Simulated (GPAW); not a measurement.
# How little is enough? Convergence of the optics of LiF (Griceite)

Aim: the k-mesh of the sum at mesh points that the static response and the spectrum of LiF (Griceite) need.

Main program and level: GPAW 26.7.0; DFT, PBE, plane-wave PAW (GPAW data sets), scalar-relativistic, RPA, optical limit.

Report form: the programs' logs are mostly left out.

## (1) The structure

Symmetry: Fm-3m, No. 225, cubic system. The conventional cell has a = 4.028 Å, b = 4.028 Å, c = 4.028 Å, α = 90.00°, β = 90.00°, γ = 90.00°. Nearest to F lie 6 Li at 2.01 Å. Nearest to Li lie 6 F at 2.01 Å. Farther neighbours and most contacts between anions are not listed.

## (2) Ground state

The self-consistent density comes first; it also tells whether there is a gap, which decides the occupations and the need for a Drude term.

The input, gs.py:

```python
from ase import Atoms
from ase.dft.bandgap import bandgap
from gpaw import GPAW, PW, FermiDirac

atoms = Atoms(['F', 'Li'],
              cell=[[0.000000000000, 2.014000000000, 2.014000000000],
                    [2.014000000000, 0.000000000000, 2.014000000000],
                    [2.014000000000, 2.014000000000, 0.000000000000]],
              scaled_positions=[[0.500000000000, 0.500000000000, 0.500000000000],
                                [0.000000000000, 0.000000000000, 0.000000000000]],
              pbc=[True, True, True])
atoms.calc = GPAW(mode=PW(550), xc='PBE', kpts={'size': (10, 10, 10), 'gamma': True},
                  occupations=FermiDirac(0.05), maxiter=150, txt='gs.txt')
print('energy (eV)', atoms.get_potential_energy())
print('Fermi level (eV)', atoms.calc.get_fermi_level())
print('valence electrons', atoms.calc.get_number_of_electrons())
print('gap (eV)', bandgap(atoms.calc, output=None)[0])
print('direct gap (eV)', bandgap(atoms.calc, direct=True, output=None)[0])
atoms.calc.write('gs.gpw')
```

The run is started by

```bash
$ OMP_NUM_THREADS=1 python gs.py
```

Wall time 5.2 s (1 thread of Arm Neoverse V1, shared host); peak memory 0.12 GiB.

There is a gap, 9.07 eV on this mesh (points off the mesh can give less), so no carriers' term is needed.

## (3) Bands for the response

At the fixed density, many empty bands are solved on the mesh of the response, since the spectrum sums over them.

The input, nscf.py:

```python
from ase.dft.bandgap import bandgap
from gpaw import GPAW, FermiDirac

calc = GPAW('gs.gpw').fixed_density(kpts={'size': (17, 17, 17), 'gamma': True}, nbands=23, convergence={'bands': 17},
                                    occupations=FermiDirac(0.001), txt='nscf.txt')
print('gap (eV)', bandgap(calc, output=None)[0])
print('direct gap (eV)', bandgap(calc, direct=True, output=None)[0])
print('top band over the Fermi level (eV)', min(calc.get_eigenvalues(kpt=k)[16] for k in range(len(calc.get_ibz_k_points()))) - calc.get_fermi_level())
calc.write('full.gpw', mode='all')
```

The run is started by

```bash
$ OMP_NUM_THREADS=1 python nscf.py
```

Wall time 26 s (1 thread); peak memory 0.17 GiB.

## (4) Dielectric function, RPA

Local fields let the induced charge screen the field inside the cell, which as a rule lowers ε, most along directions where the density is uneven.

The input, df.py:

```python
from gpaw.response.df import DielectricFunction

df = DielectricFunction('full.gpw', frequencies={'type': 'nonlinear', 'domega0': 0.03, 'omega2': 8},
                        ecut=70,
                        eta=0.12,
                        nbands=17,
                        txt='df.txt')
for direction in ['x']:
    df.get_dielectric_function(xc='RPA', direction=direction, filename=f'df_{direction}.csv')
```

The run is started by

```bash
$ OMP_NUM_THREADS=1 python df.py
```

Elapsed: 5.4 s, on 1 thread; peak memory 0.18 GiB.

Values under the direct gap are tails of Lorentzian lines. The Im ε, E ∥ x by photon energy; read off at these points:

| photon energy (eV) | Im ε, E ∥ x |
| --- | --- |
| 0.00 | 0 |
| 0.50 | 5.1e-4 |
| 1.00 | 0.00102 |
| 1.50 | 0.00156 |
| 2.00 | 0.00213 |
| 2.50 | 0.00274 |
| 3.00 | 0.00342 |
| 3.50 | 0.00418 |
| 4.00 | 0.00505 |
| 4.50 | 0.00607 |
| 5.00 | 0.00729 |
| 5.50 | 0.00880 |
| 6.00 | 0.0107 |
| 6.50 | 0.0133 |
| 7.00 | 0.0168 |
| 7.50 | 0.0220 |
| 8.00 | 0.0309 |
| 8.50 | 0.0496 |
| 9.00 | 0.143 |
| 9.50 | 0.544 |
| 10.00 | 0.783 |
| 10.50 | 1.19 |
| 11.00 | 2.26 |
| 11.10 | 2.50 |
| 11.50 | 2.38 |
| 12.00 | 2.03 |
| 12.50 | 1.75 |
| 13.00 | 1.30 |
| 13.50 | 1.17 |

The Im ε, E ∥ x has its highest peak at 11.1 eV. 

## (5) K-mesh of the sum at mesh points

A plain sum over mesh points converges slowly, because sharp features of the joint density of states are sampled at few places.

df.py is that of step 4.

Each run of this series follows a band step on its own mesh, and only the first axis is run.

| k-mesh of the sum at mesh points | electronic dielectric constant ε∞, mean over x, y and z (by symmetry where fewer were run) | against the last (%) | curve against the last (%) | time | memory (GiB) |
| --- | --- | --- | --- | --- | --- |
| 7×7×7 | 1.93 | +0.01 | 22.3 | 7.1 s | 0.17 |
| 9×9×9 | 1.93 | +0.01 | 15.9 | 10 s | 0.17 |
| 10×10×10 | 1.93 | -0.01 | 15.7 | 12 s | 0.17 |
| 13×13×13 | 1.93 | +0.00 | 9.4 | 18 s | 0.17 |
| 15×15×15 | 1.93 | +0.00 | 5.8 | 24 s | 0.17 |
| 17×17×17 | 1.93 | -0.01 | 5.5 | 31 s | 0.18 |
| 20×20×20 | 1.93 | +0.00 | 3.1 | 45 s | 0.18 |
| 24×24×24 | 1.93 | +0.00 | 0.0 | 70 s | 0.19 |

The curve's departure is the area between Im ε of a run and of the last, over the area under the last, as far as both reach. Times are for 1 thread of Arm Neoverse V1, shared host, the bands' step included.

The Im ε has structure finer than the step of the table below, so its rows give means over 0.25 eV, whole bins alone (the curve runs from 0 to 14.0 eV). Peaks (eV: height): 7×7×7 9.684: 1.03, 11.252: 2.49, 11.944: 3.19, 13.339: 1.85; 15×15×15 11.252: 2.47; 24×24×24 11.103: 2.40.

The runs together. Im ε against photon energy; means over each step:

| photon energy (eV) | 7×7×7 | 15×15×15 | 24×24×24 |
| --- | --- | --- | --- |
| 0.25 | 2.5e-4 | 2.5e-4 | 2.5e-4 |
| 0.50 | 5.1e-4 | 5.1e-4 | 5.1e-4 |
| 0.75 | 7.6e-4 | 7.6e-4 | 7.6e-4 |
| 1.00 | 0.00102 | 0.00102 | 0.00102 |
| 1.25 | 0.00129 | 0.00129 | 0.00129 |
| 1.50 | 0.00156 | 0.00156 | 0.00156 |
| 1.75 | 0.00184 | 0.00184 | 0.00184 |
| 2.00 | 0.00213 | 0.00213 | 0.00213 |
| 2.25 | 0.00243 | 0.00243 | 0.00243 |
| 2.50 | 0.00275 | 0.00274 | 0.00274 |
| 2.75 | 0.00308 | 0.00307 | 0.00307 |
| 3.00 | 0.00342 | 0.00342 | 0.00342 |
| 3.25 | 0.00379 | 0.00379 | 0.00379 |
| 3.50 | 0.00418 | 0.00418 | 0.00418 |
| 3.75 | 0.00460 | 0.00460 | 0.00460 |
| 4.00 | 0.00505 | 0.00505 | 0.00505 |
| 4.25 | 0.00554 | 0.00554 | 0.00554 |
| 4.50 | 0.00608 | 0.00607 | 0.00607 |
| 4.75 | 0.00666 | 0.00665 | 0.00665 |
| 5.00 | 0.00730 | 0.00729 | 0.00729 |
| 5.25 | 0.00802 | 0.00801 | 0.00801 |
| 5.50 | 0.00882 | 0.00880 | 0.00880 |
| 5.75 | 0.00972 | 0.00970 | 0.00970 |
| 6.00 | 0.0107 | 0.0107 | 0.0107 |
| 6.25 | 0.0119 | 0.0119 | 0.0119 |
| 6.50 | 0.0133 | 0.0133 | 0.0133 |
| 6.75 | 0.0149 | 0.0149 | 0.0149 |
| 7.00 | 0.0169 | 0.0168 | 0.0168 |
| 7.25 | 0.0192 | 0.0191 | 0.0191 |
| 7.50 | 0.0222 | 0.0221 | 0.0221 |
| 7.75 | 0.0261 | 0.0259 | 0.0259 |
| 8.00 | 0.0314 | 0.0310 | 0.0310 |
| 8.25 | 0.0391 | 0.0383 | 0.0383 |
| 8.50 | 0.0525 | 0.0500 | 0.0500 |
| 8.75 | 0.0869 | 0.0737 | 0.0736 |
| 9.00 | 0.212 | 0.151 | 0.153 |
| 9.25 | 0.229 | 0.352 | 0.348 |
| 9.50 | 0.516 | 0.535 | 0.531 |
| 9.75 | 0.815 | 0.659 | 0.691 |
| 10.00 | 0.734 | 0.888 | 0.830 |
| 10.25 | 1.05 | 0.929 | 0.991 |
| 10.50 | 1.44 | 1.26 | 1.22 |
| 10.75 | 1.50 | 1.49 | 1.54 |
| 11.00 | 1.79 | 2.16 | 2.12 |
| 11.25 | 2.31 | 2.37 | 2.37 |
| 11.50 | 2.09 | 2.29 | 2.29 |
| 11.75 | 1.76 | 2.09 | 2.12 |
| 12.00 | 2.95 | 1.98 | 1.96 |
| 12.25 | 2.24 | 1.87 | 1.77 |
| 12.50 | 1.57 | 1.51 | 1.68 |
| 12.75 | 0.738 | 1.54 | 1.44 |
| 13.00 | 1.03 | 1.32 | 1.41 |
| 13.25 | 1.50 | 1.37 | 1.22 |
| 13.50 | 1.36 | 1.08 | 1.12 |
| 13.75 | 0.805 | 0.893 | 1.04 |

Even the cheapest run, 7×7×7, lies within 1 % of the last. The whole curve is within 5 % from 20×20×20 on.

## (6) Results

| Item | Value |
| --- | --- |
| k-mesh of the sum at mesh points | 7×7×7 (1.930, 7.1 s) |

What this shows: Settings that hold the static response within 1 %: k-mesh of the sum at mesh points: 7×7×7. The cheapest run is off by 0.0 %. For the whole curve within 5 %: k-mesh of the sum at mesh points: 20×20×20. The other settings weren't varied here. Convergence concerns the numerics only. Excitons and phonon-assisted transitions are missing; PBE gaps are as a rule too small, which pulls the onset down and ε∞ up. The sum runs over mesh points, so small or evenly spaced maxima can still be ripples of the mesh. In this version of GPAW the matrix elements of the optical limit are incomplete, which can lower ε − 1 by up to a tenth where first-row anions or d states rule, and shift it by more in d metals.

[Machine, clock and banner lines and Python warnings are left out of the logs.]

[Logs are printed without paths, hosts, clocks, repeated set-up lines and the standing remarks that a program may print on its own settings, such as how far it seeks lower states.]

[Hosts, paths, dates, database ids (printed as entryN), source tags and the programs' standing remarks are cut or masked in the printed files.]
